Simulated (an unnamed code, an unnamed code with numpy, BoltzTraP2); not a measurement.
# TlCl: electron mobility, acoustic against temperature, fitted and tested on a withheld row

System: TlCl, 2 Tl and 2 Cl in the cell, space group Cmcm. Cell as run: a = 6.144, b = 6.144, c = 4.569 Å, angles 90.0, 90.0, 141.1°, 4 atoms. From the study “What limits the mobility in TlCl”.

Method: DFT LDA, scalar-relativistic, plane waves, PAW (unnamed code). Settings shared by all rows: cutoff 420 eV. The relaxation-time mobilities include in-scattering, computed again from the inputs after a first pass without it. The continuum model cannot tell whether a carrier traps itself on a few atoms, as holes do in many halides and oxides. Two models stand side by side: the polaron model dresses the carrier and counts polar modes alone, while the relaxation-time model keeps the bare mass and adds acoustic and impurity scattering, so their mobilities need not agree. Hellwarth's formula also reads low where kT is well under the phonon energy, by about 3kT/2ħω. These are closed-form models on parabolic, isotropic bands, good for trends.

Models at n = N_ionised = 1e16 cm^-3; no intervalley or optical deformation scattering.

Computed values, one withheld:

```
temperature (K)  electron mobility, acoustic (cm²/Vs)
            100                                211000
            150                                115000
            200                                 74800
            300                                 40700
            400                                 26400
            500                                 18900
            700                                     ?
```

**Question.** Fit the rows given and predict the electron mobility, acoustic at temperature = 700 K.

**Law.** Phonon-limited mobilities often follow a power of the temperature over a limited range, a straight line of ln μ against ln T. Only rows from 200 K up are used. In symbols, ln μ = c0 + c1 ln T, with electron mobility, acoustic in cm²/Vs.

**Fit.** Least squares on 4 rows: the means are 5.80205 for ln T and 10.4662 for ln μ; the sums about the means are Sxx = 0.469506 and Sxy = -0.705062. So c1 = Sxy/Sxx = -1.5017 and c0 = 10.4662 − c1 × 5.80205 = 19.179.

```
temperature (K)    ln T     ln μ  computed      fit  computed − fit
            200  5.2983  11.2226     74800  74797.7             2.3
            300  5.7038  10.6140     40700  40684.5            15.5
            400  5.9915  10.1811     26400  26411.8           -11.8
            500  6.2146   9.8469     18900  18892.8             7.2
```

The exponent is c1 = -1.5, so μ goes as T^-1.5 over this range. This recovers the T^(−3/2) law that the deformation-potential formula has built in.

**Prediction.** At temperature = 700 K, ln T = 6.5511, the fit gives ln μ = 9.3412, so the law predicts 11398.2 cm²/Vs. The computed value is 11400 cm²/Vs, 1.8 above the prediction. The row lies beyond the fitted rows, so this is an extrapolation.

Wall times in the study that this comes from, which may hold more runs than are used here (LDA, TlCl, 4 atoms), all on 2 threads of Intel Xeon Platinum 8559C (Emerald Rapids), shared host:

| program | run | k-mesh | cutoff | dense mesh | runs | wall time |
| --- | --- | --- | --- | --- | --- | --- |
| unnamed code | SCF | 4×4×4 | 420 eV | – | 1 | 0.87 s |
| unnamed code | cell relaxation | 6×6×6 | 420 eV | – | 1 | 14 s |
| unnamed code | cell relaxation | 8×8×6 | 420 eV | – | 2 | 6.1 to 15 s each |
| unnamed code | SCF | 8×8×6 | 420 eV | – | 2 | 2.7 to 10 s each |
| unnamed code | SCF, dense-mesh levels and bands, from a saved state | 8×8×6 | 420 eV | 14×14×12 | 1 | 13 s |
| unnamed code | SCF and states at listed k-points, from a saved state | 8×8×6 | 420 eV | – | 3 | 4.1 to 8.3 s each |
| BoltzTraP2 | BoltzTraP2 interpolation and integration | – | – | 14×14×12 | 1 | 4.7 s |
| unnamed code | relaxation of atoms and states at listed k-points | 6×6×6 | 420 eV | – | 8 | 4.3 to 6.6 s each |
| unnamed code | SCF | 6×6×6 | 420 eV | – | 2 | 1.9 s each |
| unnamed code | DFPT phonons | 8×8×6 | 420 eV | – | 1 | 3.4 min |

[Launcher and loader lines and one remark on files are left out of these logs.]

[Logs are printed without paths, hosts, clocks, repeated set-up lines and the standing remarks that a program may print on its own settings, such as how far it seeks lower states.]

[Hosts, paths, dates, database ids (printed as entryN), source tags and the programs' standing remarks are cut or masked in the printed files.]
